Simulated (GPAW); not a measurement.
## MgTe (P6_3mc): G0W0 on several meshes in GPAW

Aim: the GW shift of MgTe (P6_3mc) against the k mesh.

Calculated with GPAW 26.7.0; PBE and many-body steps on it, plane waves.

## Step 1: The structure

Symmetry: P6_3mc, No. 186, hexagonal system. Conventional cell: a = 4.520 Å, b = 4.520 Å, c = 7.330 Å, α = 90.00°, β = 90.00°, γ = 120.00°. Nearest to Mg lie 4 Te at 2.74 to 2.82 Å. Nearest to Te lie 4 Mg at 2.74 to 2.82 Å. Farther neighbours and most contacts between anions are not listed.

Coordinates:

```cif
data_structure
_symmetry_space_group_name_H-M 'P6_3mc'
_symmetry_Int_Tables_number 186
_cell_length_a 4.5200
_cell_length_b 4.5200
_cell_length_c 7.3300
_cell_angle_alpha 90.000
_cell_angle_beta 90.000
_cell_angle_gamma 120.000
_cell_volume 129.69
loop_
_atom_site_label
_atom_site_type_symbol
_atom_site_symmetry_multiplicity
_atom_site_Wyckoff_symbol
_atom_site_fract_x
_atom_site_fract_y
_atom_site_fract_z
_atom_site_occupancy
Mg1 Mg 2 b 0.33333 0.66667 0.00000 1
Te1 Te 2 b 0.33333 0.66667 0.38500 1
```

The cell and positions come from the Crystallography Open Database and are kept as given unless a step says otherwise. Spin-orbit coupling is left out unless a step names it.

## Step 2: Empty states on the mesh, 3×3×2 mesh, 220 bands

This step: GPAW 26.7.0; DFT, PBE, plane waves, PAW.

The sums over transitions need many empty states on a uniform mesh; this step solves for them.

Contents of run.py:

```python
import json
import numpy as np
from gpaw.mpi import world
from gpaw import GPAW

calc = GPAW('gs.gpw').fixed_density(kpts={'size': (3, 3, 2), 'gamma': True},
    parallel={'domain': 1, 'band': 1},
    txt='nscf.txt')
calc.diagonalize_full_hamiltonian(nbands=220)
calc.write('full.gpw', mode='all')
res = {}
kpts = calc.get_ibz_k_points()
res['kpts'] = kpts
res['eigenvalues'] = [calc.get_eigenvalues(kpt=k) for k in range(len(kpts))]
res['n_electrons'] = calc.get_number_of_electrons()

if world.rank == 0:
    with open('result.json', 'w') as f:
        json.dump(res, f, default=lambda x: x.tolist())
```

Run with:

```bash
mpirun -n 4 gpaw python run.py
```

Numbers of over 12 decimals in the logs are rounded to 6 here.

Output:

```text
Diagonalizing LCAO Hamiltonian
Converting LCAO to pw mode
convergence criteria:
- Maximum integral of absolute [eigenst]ate change: 4e-08 eV^2 / valence electron
maximum number of iterations: 100

SCF iterations
|iter     |     time |      energy | eigst |  dens |
|iter:   1|  |             | +0.78 |       |
|iter:   2|  |             | -0.44 |       |
|iter:   3|  |             | -1.02 |       |
[...]
|iter:  12|  |             | -7.18 |       |
|iter:  13|  |             | -7.40 |       |
|iter:  14|  |             | -8.20c|       |
SCF steps: 14
  __  _  _
 | _ |_)|_||  |
 |__||  | ||/\| - 26.7.0

Input parameters:
  mode=PW(ecut=450.000000),
  convergence={'density': 1e-06, 'bands': -3},
  gpts=array([24, 24, 36]),
  kpts=MonkhorstPack(size=(3, 3, 2), gamma=True),
  maxiter=100,
  nbands=24,
  occupations=Occupations(name='fermi-dirac', width=0.001, fixmagmom=False),
  parallel={'domain': 1, 'band': 1},
  xc=XC(name='PBE')
Matrix size: 2803x2803
# Writing to full.gpw (mode='all')
  [... matrices ...]

timing:  # [seconds]
  Total: 32.416  # ━━━━━━━━━━━━━━━━━━━━━━━━━━━━━━━━━━━━━━━━━━━━━━━━━━━━━━━━━━
```

Elapsed: 37 s, on 4 MPI ranks of Arm Neoverse V2, shared host; peak memory 2.7 GiB; 2.4 min of CPU time.

This step gave:

```yaml
gap: 2.573 eV
k_of_the_valence_top: 0, 0, 0
k_of_the_conduction_bottom: 0, 0, 0
least_direct_gap: 2.573 eV
k_points_computed: 6
lowest_point_of_the_top_converged_band_above_the_valence_top: 71.2625 eV
```

On this mesh the gap is 2.573 eV.

## Step 3: 3×3×2

G0W0 replaces the xc potential by the self-energy, built once from these orbitals. Only a window of levels is corrected, while the sums run over the empty bands that the input names.

This step: G0W0 on PBE, plane waves, PAW.

Contents of run.py:

```python
import json
import numpy as np
from gpaw.mpi import world
from gpaw.response.g0w0 import G0W0

gw = G0W0('full.gpw',
    filename='gw',
    kpts=[0],
    bands=(14, 18),
    ecut=48,
    nbands=97,
    integrate_gamma='WS',
    ppa=True)
gw.calculate()
res = {mode: {k: v for k, v in r.items() if k != 'sigma_eskwn'}
       for mode, r in gw.all_results.items()}

if world.rank == 0:
    with open('result.json', 'w') as f:
        json.dump(res, f, default=lambda x: x.tolist())
```

Run with:

```bash
mpirun -n 4 gpaw python run.py
```

Output:

```text
Using integrator: PointIntegrator
FrequencyGridDescriptor(from 0.000+0.000j to 0.000+27.211j eV, 2 points)
Nonperiodic BCs:  [False False False]
Using integrator: PointIntegrator
FrequencyGridDescriptor(from 0.000+0.000j to 0.000+27.211j eV, 2 points)
Nonperiodic BCs:  [False False False]
  ___  _ _ _
 |   || | | |
 | | || | | |
 |__ ||_____|
 |___|

BZ k-points: Symmetries present (total): 6

  [... matrices ...]
18 k-points: 3 x 3 x 2 Monkhorst-Pack grid + [0.000000,0.000000,1/4]
6 k-points in the irreducible part of the Brillouin zone
       k-points in crystal coordinates                weights
   0:     0.00000000    0.00000000    0.00000000          1/18
   1:     0.00000000    0.00000000    0.50000000          1/18
   2:     0.33333333    0.00000000    0.00000000          6/18
   3:     0.33333333    0.00000000    0.50000000          6/18
   4:     0.33333333    0.33333333    0.00000000          2/18
   5:     0.33333333    0.33333333    0.50000000          2/18

Distributing spins, k-points and bands (1 x 1 x 4) over 4 processes
Number of blocks: 1

Quasi particle states:
k-points (IBZ indices): [0]
Band range: (14, 18)
  [... matrices ...]
Computational parameters:
Plane wave cut-off: 48 eV
Number of bands: 97
Coulomb cutoff: None
Broadening: 0.1 eV

fxc modes: GW
Kernel: RPA
Using Godby-Needs plasmon-pole approximation:
  Fitting energy: i*E0, E0 = 1.000 Hartree
Summing all q:

Calculating screened Coulomb potential
No Coulomb truncation
FrequencyGridDescriptor(from 0.000+0.000j to 0.000+27.211j eV, 2 points)
Removing empty qpoint cache files...

Calculating chi0 body with:
    Ground state adapter containing:
    Number of spins: 1
    Number of kpoints: 18
    Number of irreducible kpoints: 6
    Number of completely occupied states: 16
    Number of partially occupied states: 16
    Occupied states memory: 5.0625 M / cpu

    Linear response parametrization:
    q_c: [0.0, 0.0, 0.0]
    Number of frequency points: 2
    Planewave cutoff: 48.0
    Number of bands: 97
    Number of planewaves: 99
    Broadening (eta): 1e-06
    comm.size: 4
    kncomm.size: 4
    blockcomm.size: 1

    Memory estimate of potentially large arrays:
        chi0_wGG: 0.299103 M / cpu
Integrating chi0 body.

Symmetries of q_c:
    Direct symmetries (Uq -> q): 6
    Indirect symmetries (TUq -> q): 6
In total 12 allowed symmetries.

  [... matrices ...]
6 groups of equivalent kpoints. 66.666667% reduction.

Integral kind: response function
Integrating chi0 head and wings.

Symmetries of q_c:
    Direct symmetries (Uq -> q): 6
    Indirect symmetries (TUq -> q): 6
In total 12 allowed symmetries.

  [... matrices ...]
6 groups of equivalent kpoints. 66.666667% reduction.

Integral kind: response function wings

Calculating chi0 body with:
    Ground state adapter containing:
    Number of spins: 1
    Number of kpoints: 18
    Number of irreducible kpoints: 6
    Number of completely occupied states: 16
    Number of partially occupied states: 16
    Occupied states memory: 5.0625 M / cpu

[... the further q-points ...]

Results:
f:      Occupation numbers
eps:     KS-eigenvalues [eV]
vxc:     KS vxc [eV]
exx:     Exact exchange [eV]
sigma:   Self-energies [eV]
dsigma:  Self-energy derivatives
Z:       Renormalization factors
qp:      QP-energies [eV]

k-point 0 (0): (0.000, 0.000, 0.000)                GW
band       f     eps     vxc     exx   sigma  dsigma       Z      qp
                                                                   GW
  14   1.000   2.342 -13.620 -15.947   1.797  -0.261   0.793   1.922
  15   1.000   2.493 -13.586 -15.712   1.657  -0.258   0.795   2.120
  16   0.000   5.066 -10.858  -6.925  -3.158  -0.231   0.812   5.696
  17   0.000   5.412  -9.889  -5.921  -3.262  -0.239   0.807   5.982
```

The job ended after 11 s (4 MPI ranks; peak memory 1.2 GiB).

Numbers from this step:

| Property | Result |
| --- | --- |
| G0W0 gap on the points computed | 3.576 eV |
| least direct G0W0 gap on the computed points | 3.576 eV |
| Z at the valence top | 0.7952 |
| Z at the conduction bottom | 0.8122 |
| starting gap on the mesh | 2.573 eV |
| k of the valence top | 0, 0, 0 |
| k of the conduction bottom | 0, 0, 0 |

The gap on the mesh goes from 2.57 eV to 3.58 eV, a correction of +1.00 eV.

## Step 4: Empty states on the mesh, 3×3×1 mesh, 107 bands

This step: DFT, PBE, plane waves, PAW.

Contents of run.py:

```python
import json
import numpy as np
from gpaw.mpi import world
from gpaw import GPAW

calc = GPAW('gs.gpw').fixed_density(kpts={'size': (3, 3, 1), 'gamma': True},
    nbands=124,
    convergence={'bands': 107},
    txt='nscf.txt')
calc.write('full.gpw', mode='all')
res = {}
kpts = calc.get_ibz_k_points()
res['kpts'] = kpts
res['eigenvalues'] = [calc.get_eigenvalues(kpt=k) for k in range(len(kpts))]
res['n_electrons'] = calc.get_number_of_electrons()

if world.rank == 0:
    with open('result.json', 'w') as f:
        json.dump(res, f, default=lambda x: x.tolist())
```

Run with:

```bash
mpirun -n 4 gpaw python run.py
```

Output:

```text
Diagonalizing LCAO Hamiltonian
Converting LCAO to pw mode
convergence criteria:
- Maximum integral of absolute [eigenst]ate change: 4e-08 eV^2 / valence electron
maximum number of iterations: 100

SCF iterations
|iter     |     time |      energy | eigst |  dens |
|iter:   1|  |             | +3.97 |       |
|iter:   2|  |             | +2.78 |       |
|iter:   3|  |             | +1.78 |       |
[...]
|iter:  14|  |             | -6.92 |       |
|iter:  15|  |             | -7.34 |       |
|iter:  16|  |             | -7.76c|       |
SCF steps: 16
  __  _  _
 | _ |_)|_||  |
 |__||  | ||/\| - 26.7.0

Input parameters:
  mode=PW(ecut=450.000000),
  convergence={'bands': 107},
  gpts=array([24, 24, 36]),
  kpts=MonkhorstPack(size=(3, 3, 1), gamma=True),
  maxiter=100,
  nbands=124,
  occupations=Occupations(name='fermi-dirac', width=0.001, fixmagmom=False),
  parallel={},
  xc=XC(name='PBE')
# Writing to full.gpw (mode='all')
  [... matrices ...]

timing:  # [seconds]
  Total: 0.037  # ━━━━━━━━━━━━━━━━━━━━━━━━━━━━━━━━━━━━━━━━━━━━━━━━━━━━━━━━━━━
```

Wall time 9.9 s (4 MPI ranks); peak memory 0.69 GiB.

Numbers from this step:

- gap: 2.573 eV
- k of the valence top: 0, 0, 0
- k of the conduction bottom: 0, 0, 0
- least direct gap: 2.573 eV
- k points computed: 3
- lowest point of the top converged band, above the valence top: 40.35 eV

On this mesh the gap is 2.573 eV.

## Step 5: 3×3×1

This step: G0W0 on PBE, plane waves, PAW.

Contents of run.py:

```python
import json
import numpy as np
from gpaw.mpi import world
from gpaw.response.g0w0 import G0W0

gw = G0W0('full.gpw',
    filename='gw',
    kpts=[0],
    bands=(14, 18),
    ecut=48,
    nbands=97,
    integrate_gamma='WS',
    ppa=True)
gw.calculate()
res = {mode: {k: v for k, v in r.items() if k != 'sigma_eskwn'}
       for mode, r in gw.all_results.items()}

if world.rank == 0:
    with open('result.json', 'w') as f:
        json.dump(res, f, default=lambda x: x.tolist())
```

Run with:

```bash
mpirun -n 4 gpaw python run.py
```

Output:

```text
Using integrator: PointIntegrator
FrequencyGridDescriptor(from 0.000+0.000j to 0.000+27.211j eV, 2 points)
Nonperiodic BCs:  [False False False]
Using integrator: PointIntegrator
FrequencyGridDescriptor(from 0.000+0.000j to 0.000+27.211j eV, 2 points)
Nonperiodic BCs:  [False False False]
  ___  _ _ _
 |   || | | |
 | | || | | |
 |__ ||_____|
 |___|

BZ k-points: Symmetries present (total): 6

  [... matrices ...]
9 k-points: 3 x 3 x 1 Monkhorst-Pack grid
3 k-points in the irreducible part of the Brillouin zone
       k-points in crystal coordinates                weights
   0:     0.00000000    0.00000000    0.00000000          1/9
   1:     0.33333333    0.00000000    0.00000000          6/9
   2:     0.33333333    0.33333333    0.00000000          2/9

Distributing spins, k-points and bands (1 x 1 x 4) over 4 processes
Number of blocks: 1

Quasi particle states:
k-points (IBZ indices): [0]
Band range: (14, 18)
  [... matrices ...]
Computational parameters:
Plane wave cut-off: 48 eV
Number of bands: 97
Coulomb cutoff: None
Broadening: 0.1 eV

fxc modes: GW
Kernel: RPA
Using Godby-Needs plasmon-pole approximation:
  Fitting energy: i*E0, E0 = 1.000 Hartree
Summing all q:

Calculating screened Coulomb potential
No Coulomb truncation
FrequencyGridDescriptor(from 0.000+0.000j to 0.000+27.211j eV, 2 points)
Removing empty qpoint cache files...

Calculating chi0 body with:
    Ground state adapter containing:
    Number of spins: 1
    Number of kpoints: 9
    Number of irreducible kpoints: 3
    Number of completely occupied states: 16
    Number of partially occupied states: 16
    Occupied states memory: 5.0625 M / cpu

    Linear response parametrization:
    q_c: [0.0, 0.0, 0.0]
    Number of frequency points: 2
    Planewave cutoff: 48.0
    Number of bands: 97
    Number of planewaves: 99
    Broadening (eta): 1e-06
    comm.size: 4
    kncomm.size: 4
    blockcomm.size: 1

    Memory estimate of potentially large arrays:
        chi0_wGG: 0.299103 M / cpu
Integrating chi0 body.

Symmetries of q_c:
    Direct symmetries (Uq -> q): 6
    Indirect symmetries (TUq -> q): 6
In total 12 allowed symmetries.

  [... matrices ...]
3 groups of equivalent kpoints. 66.666667% reduction.

Integral kind: response function
Integrating chi0 head and wings.

Symmetries of q_c:
    Direct symmetries (Uq -> q): 6
    Indirect symmetries (TUq -> q): 6
In total 12 allowed symmetries.

  [... matrices ...]
3 groups of equivalent kpoints. 66.666667% reduction.

Integral kind: response function wings

Calculating chi0 body with:
    Ground state adapter containing:
    Number of spins: 1
    Number of kpoints: 9
    Number of irreducible kpoints: 3
    Number of completely occupied states: 16
    Number of partially occupied states: 16
    Occupied states memory: 5.0625 M / cpu

    Linear response parametrization:
[... the further q-points ...]

Results:
f:      Occupation numbers
eps:     KS-eigenvalues [eV]
vxc:     KS vxc [eV]
exx:     Exact exchange [eV]
sigma:   Self-energies [eV]
dsigma:  Self-energy derivatives
Z:       Renormalization factors
qp:      QP-energies [eV]

k-point 0 (0): (0.000, 0.000, 0.000)                GW
band       f     eps     vxc     exx   sigma  dsigma       Z      qp
                                                                   GW
  14   1.000   2.342 -13.620 -15.955   1.842  -0.264   0.791   1.952
  15   1.000   2.493 -13.586 -15.836   1.777  -0.265   0.791   2.119
  16   0.000   5.066 -10.858  -6.824  -3.272  -0.238   0.808   5.682
  17   0.000   5.412  -9.889  -5.970  -3.258  -0.244   0.804   5.944
```

The job ended after 5.6 s (4 MPI ranks; peak memory 1.2 GiB; 22 s of CPU time).

This step gave:

- G0W0 gap on the points computed: 3.563 eV
- least direct G0W0 gap on the computed points: 3.563 eV
- Z at the valence top: 0.7905
- Z at the conduction bottom: 0.8077
- starting gap on the mesh: 2.573 eV
- k of the valence top: 0, 0, 0
- k of the conduction bottom: 0, 0, 0

Against G0W0 in GPAW (3×3×2 mesh, 97 bands, screening to 48 eV, Godby-Needs plasmon pole), the gap moves by −0.013 eV.

## Step 6: The runs together

Times are wall times on 4 MPI ranks of Arm Neoverse V2, shared host, good to a factor of about two.

| run | mesh | bands | screening cutoff (eV) | DFT gap (eV) | gap on the mesh (eV) | direct (eV) | time |
| --- | --- | --- | --- | --- | --- | --- | --- |
| 3×3×2 | 3×3×2 | 97 | 48 | 2.573 | 3.576 | 3.576 | 11 s |
| 3×3×1 | 3×3×1 | 97 | 48 | 2.573 | 3.563 | 3.563 | 5.6 s |

## Step 7: What came out

```json
{"3×3×2": "3.576 eV", "3×3×1": "3.563 eV", "known limits": "not at the basis limit; no spin-orbit coupling; coarse k mesh"}
```

What this shows: 3×3×1: −0.013 eV against 3×3×2. Bands and cutoff are finite, so the gap is not at the basis limit. The miss can reach some tenths of an eV and take either sign; the mesh is an error of its own. These stock PAW sets were not made for GW; the filled d or f shell of Te lies in the frozen core, which bears on start and correction. In the G0W0 runs levels were corrected at 1 k point alone, so a gap called «on the mesh» is the least over those, and an edge elsewhere would be missed. The 3×3×2 mesh is coarse for this cell, which bears on the long-range parts of exchange and screening. Mesh or cutoff lie under what a gap needs, so these runs test behaviour and cost; their gaps are not to be quoted. The many-body steps are scalar-relativistic: spin-orbit coupling is not in them.

[Paths, hosts, dates, memory and timing lines, banners, echoed tables and standing remarks are left out of the program output.]

[Logs are printed without paths, hosts, clocks, repeated set-up lines and the standing remarks that a program may print on its own settings, such as how far it seeks lower states.]

[Runs of the session that timed out or met a known fault of the program may be left out.]

[Hosts, paths, dates, database ids (printed as entryN), source tags and the programs' standing remarks are cut or masked in the printed files.]
